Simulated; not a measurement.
## λ, α²F and ρ(T) of P2W (Cmc2_1)

The plan: relax P2W (Cmc2_1), check its phonons, and, if the lattice is stable, compute its Eliashberg function and ρ(T).

Method: DFT LDA, scalar-relativistic, plane waves, PAW; PAW set soft_1.

**Measured values to reproduce.**

“Large magnetoresistance in type-II Weyl semimetal WP2” (2017, arxiv:1708.08877) reports for WP2, by heat capacity (single crystals grown by chemical vapour transport): Sommerfeld coefficient γ (electronic term of C/T at low temperature (paper prints K^-1, C/T …) 1.5 ± 0.05 mJ/(mol K²).

### Step 1. The structure

Symmetry: Cmc2_1, No. 36, orthorhombic system. Conventional cell: a = 3.165 Å, b = 11.160 Å, c = 4.973 Å, α = 90.00°, β = 90.00°, γ = 90.00°. Nearest to P lie 1 P at 2.15 Å and 4 W at 2.48 to 2.49 Å. Nearest to P lie 1 P at 2.15 Å and 3 W at 2.49 Å. Nearest to W lie 7 P at 2.48 to 2.49 Å. Farther neighbours are not listed.

### Step 2. Relaxation

The structure is brought to rest under this functional.

Contents of input.yaml:

```yaml
crystal:
  lattice:
    - [1.58245, -5.57995, 0.0]
    - [1.58245, 5.57995, 0.0]
    - [0.0, 0.0, 4.9732]
  atoms:
    - { symbol: P, position: [0.5701, 0.4299, 0.1167] }
    - { symbol: P, position: [0.4299, 0.5701, 0.6167] }
    - { symbol: P, position: [0.702, 0.298, 0.8003] }
    - { symbol: P, position: [0.298, 0.702, 0.3003] }
    - { symbol: W, position: [0.90686, 0.09314, 0.0] }
    - { symbol: W, position: [0.09314, 0.90686, 0.5] }
kpoints:
  mp_grid: { grid: [8, 8, 6] }
hamiltonian:
  xc: lda
  pseudopotentials: { kind: paw, paw: { folder: soft_1 }, xc_functional: pbe }
scf:
  occupations: { method: gaussian, width: 0.1 }
output:
  forces: true
  stress: true
  eigenvalues: true
relax:
  adjacent_minimum: "off"
  f_tol: 0.005
  max_steps: 80
  cell: { stress_tol: 0.05 }
```

Run with:

```bash
dft run input.yaml --threads 8 --pin off --max-ram 20480MiB --backend cpu --events-out ev --progress --plain --runs-dir out
```

Numbers of over 12 decimals in the logs are rounded to 6 here.

The log of the run:

```text
Engine: dft, aarch64-unknown-linux-gnu
Pseudopotentials: kind: paw
Pseudopotential: P, paw, valence charge 5, recommended cutoff 420 eV (normal), soft_1/P.paw
Pseudopotential: W, paw, valence charge 14, recommended cutoff 420 eV (normal), soft_1/W.paw
Functional definition: SPW92
  exchange = slater_x
  correlation = pw_c
Crystal: 6 atoms, lattice volume = 87.827 Å³
Basis set: ecut = 420 eV, 1735 PW (Γ)
Bands: 30, of which v1, the nominal top of the filled ones, is band 24 counted from 1 (23 counted from 0)
Symmetry: 4 space group operations
Space group: Cmc21 (ITA 36), of the structure as read, at distance tolerance 4.4e-5 Å
k-points: 84 of 384 (time reversal used)
Non-local potential: P, projectors of the file, l = 0: 2, l = 1: 2, l = 2: 1
Non-local potential: W, projectors of the file, l = 0: 3, l = 1: 2, l = 2: 2, l = 3: 1
PAW form: soft (Blöchl's): semilocal exchange-correlation on the pseudo side does not see the compensation charge
PAW frozen core: P, regenerated for the run's functional, and the local potential with it (the file was generated under x = pbe(κ = 0.804, μ = 0.219515), c = pbe(β = 0.066725))
PAW frozen core: W, regenerated for the run's functional, and the local potential with it (the file was generated under x = pbe(κ = 0.804, μ = 0.219515), c = pbe(β = 0.066725))
PAW one-centre angular grid: P, 110 points (default); XC on 64 Gauss nodes
PAW one-centre angular grid: W, 590 points (default); XC on 64 Gauss nodes
Initial density: superposition of atomic densities (chi_scale 0.1, normalization cell, long waves kept (reshape's long-wave potential 0.00 eV rms))
Initial wavefunctions: pseudopotential atomic-orbital guess
Functional: x = slater, c = lda
SCF iter   1: F=—  HF=-23168.825310 eV  |F-HF|=—  |Δ(HF+E_count)|=         —  Δρ=5.02e-2  dr2=1.71e0  ethr=3.10e-3  ⟨swp⟩=6.5  Hψ=12850  notcnv=0
preconditioner: auto → Kerker (q_TF=auto, 2.467 Å⁻¹)  [metal: Δε(μ)=0.021 eV  Ē_g=8.116 eV  σ=0.100 eV  W_gap=0.12  n_scr=22 (ndim 8)  ℏωp=22.4 eV  f_vac=0.000  D(μ)=1.01/eV (n_scr^D=4)]
SCF iter   2: F=—  HF=-23168.420181 eV  |F-HF|=—  |Δ(HF+E_count)|=   4.05e-1  Δρ=2.82e-2  dr2=5.33e-1  ethr=3.10e-3  ⟨swp⟩=2.0  Hψ=3570  notcnv=0  defer=111
SCF iter   3: F=—  HF=-23168.246056 eV  |F-HF|=—  |Δ(HF+E_count)|=   1.74e-1  Δρ=6.29e-3  dr2=3.91e-2  ethr=1.11e-3  ⟨swp⟩=3.0  Hψ=4082  notcnv=0  defer=115
SCF iter   4: F=—  HF=-23168.234544 eV  |F-HF|=—  |Δ(HF+E_count)|=   1.15e-2  Δρ=1.51e-3  dr2=3.24e-3  ethr=8.15e-5  ⟨swp⟩=2.7  Hψ=4034  notcnv=0  defer=115
SCF iter   5: F=—  HF=-23168.233957 eV  |F-HF|=—  |Δ(HF+E_count)|=   5.87e-4  Δρ=2.23e-4  dr2=5.99e-5  ethr=6.74e-6  ⟨swp⟩=2.0  Hψ=3354  notcnv=0  defer=115
SCF iter   6: F=—  HF=-23168.233945 eV  |F-HF|=—  |Δ(HF+E_count)|=   1.17e-5  Δρ=4.81e-5  dr2=2.78e-6  ethr=1.25e-7  ⟨swp⟩=2.0  Hψ=3841  notcnv=0  defer=115
SCF iter   7: F=-23168.233945 eV  HF=-23168.233945 eV  |F-HF|=2.06e-8  |Δ(HF+E_count)|=   4.47e-7  Δρ=8.35e-6  dr2=5.70e-8  ethr=2.08e-10  ⟨swp⟩=9.7  Hψ=13483  notcnv=0
SCF 1 converged in 7 iterations: F = -23168.233945 eV  dr2 = 5.70e-8
  greatest PAW one-centre occupation: 0.999 electrons in one spin orbital (limit 2), on the W atom at site 5 (counted from 0), in its partial waves of l = 0
relax step   1: F+E_penalty+E_count = -23168.23394475 eV  Δ(F+E_penalty+E_count) = +0.000e0 eV  max|allowed force component| = 1.845e-1 eV/Å  Δτ_max = 0.0000 Å  P = -5.218 GPa  Ω = 87.827 Å³  (7 SCF iters, dr2 threshold 1.00e-7 eV, accepted)
Crystal: 6 atoms, lattice volume = 84.442 Å³
Basis set: ecut = 420 eV, 1643 PW (Γ)
Initial density: handed on by an earlier stage of this run
Initial wavefunctions: those handed on with the density
iter 1 solved again at ethr=3.96e-5 eV; its pass at ethr=3.10e-3 eV (dr2=1.90e-2 eV) is discarded
SCF iter   1: F=—  HF=-23168.264423 eV  |F-HF|=—  |Δ(HF+E_count)|=         —  Δρ=3.53e-3  dr2=2.04e-2  ethr=3.96e-5  ⟨swp⟩=1.0  Hψ=13377  notcnv=0
preconditioner: auto → Kerker (q_TF=auto, 2.483 Å⁻¹)  [metal: Δε(μ)=0.026 eV  Ē_g=8.196 eV  σ=0.100 eV  W_gap=0.15  n_scr=22 (ndim 8)  ℏωp=22.9 eV  f_vac=0.000  D(μ)=1.11/eV (n_scr^D=4)]
SCF iter   2: F=—  HF=-23168.260938 eV  |F-HF|=—  |Δ(HF+E_count)|=   3.48e-3  Δρ=1.86e-3  dr2=4.66e-3  ethr=3.96e-5  ⟨swp⟩=1.6  Hψ=2806  notcnv=0
SCF iter   3: F=—  HF=-23168.259688 eV  |F-HF|=—  |Δ(HF+E_count)|=   1.25e-3  Δρ=5.58e-4  dr2=5.30e-4  ethr=9.70e-6  ⟨swp⟩=2.1  Hψ=3836  notcnv=0
SCF iter   4: F=—  HF=-23168.259550 eV  |F-HF|=—  |Δ(HF+E_count)|=   1.38e-4  Δρ=1.34e-4  dr2=1.72e-5  ethr=1.10e-6  ⟨swp⟩=2.1  Hψ=3477  notcnv=0
SCF iter   5: F=-23168.259546 eV  HF=-23168.259547 eV  |F-HF|=2.40e-7  |Δ(HF+E_count)|=   3.34e-6  Δρ=2.26e-5  dr2=5.25e-7  ethr=1.25e-9  ⟨swp⟩=5.2  Hψ=12540  notcnv=0
SCF 2 converged in 5 iterations: F = -23168.259546 eV  dr2 = 5.25e-7
relax step   2: F+E_penalty+E_count = -23168.25954633 eV  Δ(F+E_penalty+E_count) = -2.560e-2 eV  max|allowed force component| = 1.250e-1 eV/Å  Δτ_max = 0.0250 Å  P = +2.827 GPa  Ω = 84.442 Å³  energy of the carried Pulay correction = +8.625e-4 eV  (5 SCF iters, dr2 threshold 6.00e-7 eV, accepted)
Crystal: 6 atoms, lattice volume = 85.692 Å³
Basis set: ecut = 420 eV, 1683 PW (Γ)
iter 1 solved again at ethr=8.83e-6 eV; its pass at ethr=3.10e-3 eV (dr2=4.24e-3 eV) is discarded
SCF iter   1: F=—  HF=-23168.273661 eV  |F-HF|=—  |Δ(HF+E_count)|=         —  Δρ=1.79e-3  dr2=4.35e-3  ethr=8.83e-6  ⟨swp⟩=2.2  Hψ=12952  notcnv=0
preconditioner: auto → Kerker (q_TF=auto, 2.477 Å⁻¹)  [metal: Δε(μ)=0.028 eV  Ē_g=8.121 eV  σ=0.100 eV  W_gap=0.16  n_scr=22 (ndim 8)  ℏωp=22.7 eV  f_vac=0.000  D(μ)=1.04/eV (n_scr^D=4)]
SCF iter   2: F=—  HF=-23168.272910 eV  |F-HF|=—  |Δ(HF+E_count)|=   7.51e-4  Δρ=9.69e-4  dr2=1.03e-3  ethr=8.83e-6  ⟨swp⟩=1.3  Hψ=2614  notcnv=0
SCF iter   3: F=—  HF=-23168.272624 eV  |F-HF|=—  |Δ(HF+E_count)|=   2.86e-4  Δρ=2.64e-4  dr2=1.29e-4  ethr=2.15e-6  ⟨swp⟩=2.1  Hψ=3845  notcnv=0
SCF iter   4: F=—  HF=-23168.272597 eV  |F-HF|=—  |Δ(HF+E_count)|=   2.71e-5  Δρ=7.10e-5  dr2=5.20e-6  ethr=2.69e-7  ⟨swp⟩=2.2  Hψ=3435  notcnv=0
SCF iter   5: F=-23168.272596 eV  HF=-23168.272596 eV  |F-HF|=8.77e-8  |Δ(HF+E_count)|=   1.13e-6  Δρ=1.19e-5  dr2=1.71e-7  ethr=1.25e-9  ⟨swp⟩=6.7  Hψ=11196  notcnv=0
SCF 3 converged in 5 iterations: F = -23168.272596 eV  dr2 = 1.71e-7
relax step   3: F+E_penalty+E_count = -23168.27259553 eV  Δ(F+E_penalty+E_count) = -1.305e-2 eV  max|allowed force component| = 2.552e-2 eV/Å  Δτ_max = 0.0148 Å  P = -0.083 GPa  Ω = 85.692 Å³  energy of the carried Pulay correction = +5.401e-4 eV  (5 SCF iters, dr2 threshold 6.00e-7 eV, accepted)
[...]
relax step   4: F+E_penalty+E_count = -23168.27275904 eV  Δ(F+E_penalty+E_count) = -1.635e-4 eV  max|allowed force component| = 9.922e-3 eV/Å  Δτ_max = 0.0019 Å  P = -0.045 GPa  Ω = 85.655 Å³  energy of the carried Pulay correction = +5.496e-4 eV  (4 SCF iters, dr2 threshold 1.58e-7 eV, accepted)
[...]
relax step   5: F+E_penalty+E_count = -23168.27277766 eV  Δ(F+E_penalty+E_count) = -1.862e-5 eV  max|allowed force component| = 5.774e-3 eV/Å  Δτ_max = 0.0002 Å  P = -0.010 GPa  Ω = 85.642 Å³  energy of the carried Pulay correction = +5.528e-4 eV  (3 SCF iters, dr2 threshold 3.23e-8 eV, accepted)
[...]
relax step   6: F+E_penalty+E_count = -23168.27278189 eV  Δ(F+E_penalty+E_count) = -4.226e-6 eV  max|allowed force component| = 2.179e-3 eV/Å  Δτ_max = 0.0003 Å  P = +0.008 GPa  Ω = 85.637 Å³  energy of the carried Pulay correction = +5.542e-4 eV  (4 SCF iters, dr2 threshold 2.08e-9 eV, accepted)
Initial wavefunctions: pseudopotential atomic-orbital guess (no wavefunctions were taken with the density)
iter 1 solved again at ethr=8.42e-8 eV; its pass at ethr=3.10e-3 eV (dr2=4.04e-5 eV) is discarded
SCF iter   1: F=—  HF=-23168.272269 eV  |F-HF|=—  |Δ(HF+E_count)|=         —  Δρ=3.23e-5  dr2=1.11e-7  ethr=8.42e-8  ⟨swp⟩=3.2  Hψ=19460  notcnv=0
SCF iter   2: F=—  HF=-23168.272267 eV  |F-HF|=—  |Δ(HF+E_count)|=   1.98e-6  Δρ=1.70e-5  dr2=3.02e-8  ethr=2.30e-10  ⟨swp⟩=2.0  Hψ=3728  notcnv=0
SCF iter   3: F=—  HF=-23168.272267 eV  |F-HF|=—  |Δ(HF+E_count)|=   1.72e-8  Δρ=6.01e-7  dr2=1.46e-10  ethr=6.30e-11  ⟨swp⟩=2.3  Hψ=3538  notcnv=0
SCF iter   4: F=-23168.272267 eV  HF=-23168.272267 eV  |F-HF|=1.09e-11  |Δ(HF+E_count)|=  3.64e-11  Δρ=1.91e-7  dr2=1.95e-11  ethr=1.00e-12  ⟨swp⟩=6.0  Hψ=10226  notcnv=0
SCF 7 converged in 4 iterations: F = -23168.272267 eV  dr2 = 1.95e-11
relax step   7: F+E_penalty+E_count = -23168.27226698 eV  Δ(F+E_penalty+E_count) = +5.149e-4 eV  max|allowed force component| = 2.186e-3 eV/Å  Δτ_max = 0.0000 Å  P = +0.002 GPa  Ω = 85.637 Å³  stress off target by 4.92e-3 GPa  SCF on the basis re-selected at this cell (its energy is not comparable with the rows above)  (4 SCF iters)
basis re-selected at this cell: Δ(F+E_penalty+E_count) = +5.149e-4 eV, ΔP = -0.006 GPa vs the last step (what re-selecting the basis moved, of the pressure what is left beyond the Pulay correction that the steps carried, after the strain that the cell walked since its last selection, with what the two solves' SCF thresholds leave and, on support functions, any second-order correction that the steps lacked; it is no m [...]
SCF converged after 4 iterations
Free energy (F): -23168.272267 eV
Harris-Foulkes:  -23168.272267 eV  (|F-HF|=1.09e-11)
Internal energy: -23168.267034 eV  (E = F + TS)
E sigma→0 (E₀):  -23168.269651 eV
Entropy (-TS):   -0.005233 eV (-0.872 meV/atom)
Fermi energy:    15.585671 eV
--- Per-component energies (eV) ---
  E_band       = -191.561318
  E_kinetic    = 1140.266451
  E_local      = -1963.276782  (includes V_loc(G=0)·N_el)
  E_nonlocal   = 93.764713
  E_hartree    = 812.788329
  E_xc         = -829.621145
  E_vxc        = -720.003066  (∫ρ·V_xc dr)
  E_paw        = -18766.268500  (= ΣΔE_a)
  E_vpaw       = -367.889643  (= ΣTr[D̂ρ^β])
  E_aug_tail   = 0.000303  (compensation charges beyond the density's cutoff)
  E_ewald      = -3656.956309
  E_core_change = 1.035905  (= ΣΔE_core)
  E_smearing   = -0.005233  (= −TS)
  E_closure    = -0.000000  (closes the sum)
  Σ components = -23168.272267   (vs F -23168.272267, Δ=0.00e0)
--- Forces (eV/Å), atoms counted from 1 ---
  atom   1  P     -0.00000000     0.00052465     0.00121378
  atom   2  P      0.00000000    -0.00052465     0.00121378
  atom   3  P     -0.00000000    -0.00154296    -0.00218667
  atom   4  P      0.00000000     0.00154296    -0.00218667
  atom   5  W      0.00000000    -0.00092941     0.00097237
  atom   6  W      0.00000000     0.00092941     0.00097237
  max |Σ_I F_I| component: 1.04e-6 eV/Å
--- Stress (GPa, compression-positive) ---
       -0.000465      -0.000000      -0.000000
       -0.000000       0.004916       0.000000
       -0.000000       0.000000       0.002161
  P = ⅓ Tr σ = 0.0022 GPa (0.022 kbar)
--- Band table (eV; the first three rows and the last of 84) ---
  k-point 0: bands = [... 20 lower, 13.4139, 14.0265, 14.3406, 14.6932, 15.8986, 16.9606, 16.9818, 17.6510, ... 2 higher]
  k-point 1: bands = [... 20 lower, 13.9795, 14.0886, 14.3034, 15.0201, 16.0460, 16.9679, 17.1065, 17.9453, ... 2 higher]
  k-point 2: bands = [... 20 lower, 14.2822, 14.3659, 14.7836, 15.4622, 16.3500, 16.8307, 17.3751, 17.9786, ... 2 higher]
  k-point 83: bands = [... 20 lower, 13.8181, 13.8181, 14.4296, 14.4296, 16.6365, 16.6365, 18.4487, 18.4487, ... 2 higher]
--- Relaxed structure (6 steps of the walk, 6 accepted, 1 SCFs on fresh bases) ---
  F+E_penalty+E_count = -23168.27226698 eV   max|allowed force component| = 2.186e-3 eV/Å   (the final SCF, on the basis selected at the relaxed cell)
  cell:  # Å, volume = 85.6369 Å³
    - [1.568216, -5.537476, -4.619746230856763e-18]
    - [1.568216, 5.537476, -4.619746230856763e-18]
    - [-1.4518576862015766e-17, 0, 4.930751]
  atoms:
    - { symbol: P, position: [0.570020, 0.429980, 0.117518] }
    - { symbol: P, position: [0.429980, 0.570020, 0.617518] }
    - { symbol: P, position: [0.702871, 0.297129, 0.799357] }
    - { symbol: P, position: [0.297129, 0.702871, 0.299357] }
    - { symbol: W, position: [0.906850, 0.093150, 0.000125027] }
    - { symbol: W, position: [0.093150, 0.906850, 0.500125] }
```

The job ended after 15 s (8 threads of Arm Neoverse V2, shared host; peak memory 0.55 GiB).

The steps of the relaxation:

```tsv
step	energy less that of the first step (eV)	largest force component (eV/Å)	pressure (GPa)	volume (Å³)
1	0.0000	0.1845	-5.22	87.83
2	-0.0256	0.1250	2.83	84.44
3	-0.0387	0.0255	-0.08	85.69
4	-0.0388	0.0099	-0.05	85.65
5	-0.0388	0.0058	-0.01	85.64
6	-0.0388	0.0022	0.01	85.64
7*	-0.0383	0.0022	0.00	85.64
```

Relaxation steps marked * repeat the geometry before them on a plane-wave basis chosen anew for their cell, so energy and pressure can jump there.

Forces are held to the 4 operations that the run works with; a distortion that breaks them can't arise in this run.

```tsv
conventional cell, symmetrised	before	after	change
a (Å)	3.165	3.136	-0.9 %
b (Å)	11.160	11.075	-0.8 %
c (Å)	4.973	4.931	-0.9 %
volume (Å³/atom)	14.64	14.27	-2.5 %
```

The atoms that moved most (Å, as changes of fractional coordinates times the final cell):

```tsv
atom	dx	dy	dz	length
P4	0.000	0.010	-0.005	0.011
P3	0.000	-0.010	-0.005	0.011
```

This step gave:

```yaml
pressure: 0.002204 GPa
volume_per_atom: 14.27 Å³/atom
metallic_on_mesh: yes
gap_on_the_k_mesh: 0 eV
```

The largest force is now 0.0022 eV/Å and the largest stress component 0.0049 GPa.

### Step 3. Tight relaxation

Residual forces and stress shift phonon frequencies, so the cell is relaxed again, with tight thresholds and the mesh and smearing of this input.

Contents of input.yaml:

```yaml
crystal:
  lattice:
    - [1.5682164105, -5.5374763598, 0.0]
    - [1.5682164105, 5.5374763598, 0.0]
    - [0.0, 0.0, 4.930751068]
  atoms:
    - { symbol: P, position: [0.5700200945, 0.4299799055, 0.1175180757] }
    - { symbol: P, position: [0.4299799055, 0.5700200945, 0.6175180757] }
    - { symbol: P, position: [0.7028708205, 0.2971291795, 0.7993568969] }
    - { symbol: P, position: [0.2971291795, 0.7028708205, 0.2993568969] }
    - { symbol: W, position: [0.906850084, 0.093149916, 0.0001250274] }
    - { symbol: W, position: [0.093149916, 0.906850084, 0.5001250274] }
kpoints:
  mp_grid: { grid: [10, 10, 6] }
hamiltonian:
  xc: lda
  pseudopotentials: { kind: paw, paw: { folder: soft_1 }, xc_functional: pbe }
scf:
  occupations: { method: methfessel_paxton, width: 0.2 }
output:
  forces: true
  stress: true
  eigenvalues: true
relax:
  adjacent_minimum: "off"
  f_tol: 0.001
  max_steps: 60
  cell: { stress_tol: 0.01 }
```

The log of the run:

```text
[the first part of the log is left out]
  E_closure    = 0.000000  (closes the sum)
  Σ components = -23168.266116   (vs F -23168.266116, Δ=0.00e0)
--- Forces (eV/Å), atoms counted from 1 ---
  atom   1  P      0.00000000     0.00007465     0.00014299
  atom   2  P      0.00000000    -0.00007465     0.00014299
  atom   3  P      0.00000000    -0.00023044     0.00012438
  atom   4  P      0.00000000     0.00023044     0.00012438
  atom   5  W     -0.00000000    -0.00014887    -0.00026731
[...]
--- Relaxed structure (5 steps of the walk, 4 accepted, 1 SCFs on fresh bases) ---
[...]
cell:  # Å, volume = 85.6150 Å³
    - [1.567129, -5.541147, 0.0]
    - [1.567129, 5.541147, 0.0]
    - [0.0, 0.0, 4.929645]
  atoms:
    - { symbol: P, position: [0.570030, 0.429970, 0.117515] }
    - { symbol: P, position: [0.429970, 0.570030, 0.617515] }
    - { symbol: P, position: [0.702921, 0.297079, 0.799366] }
    - { symbol: P, position: [0.297079, 0.702921, 0.299366] }
    - { symbol: W, position: [0.906722, 0.093278, 0.000119209] }
    - { symbol: W, position: [0.093278, 0.906722, 0.500119] }
[key lines of the parts left out:]
P = ⅓ Tr σ = -0.0025 GPa (-0.025 kbar)
```

It took 19 s on 8 threads; peak memory 0.62 GiB; 2.4 min of CPU time.

Little changed from the start: no atom moved by 0.005 Å and no cell edge by 0.1 %.

This step gave:

| Property | Result |
| --- | --- |
| pressure | -0.002477 GPa |

The largest force is now 2.7e-4 eV/Å and the largest stress component 0.0038 GPa, small enough for phonons.

[end of part 1 of 3]

[Logs are printed without paths, hosts, clocks, repeated set-up lines and the standing remarks that a program may print on its own settings, such as how far it seeks lower states.]

[Hosts, paths, dates, database ids (printed as entryN), source tags and the programs' standing remarks are cut or masked in the printed files.]
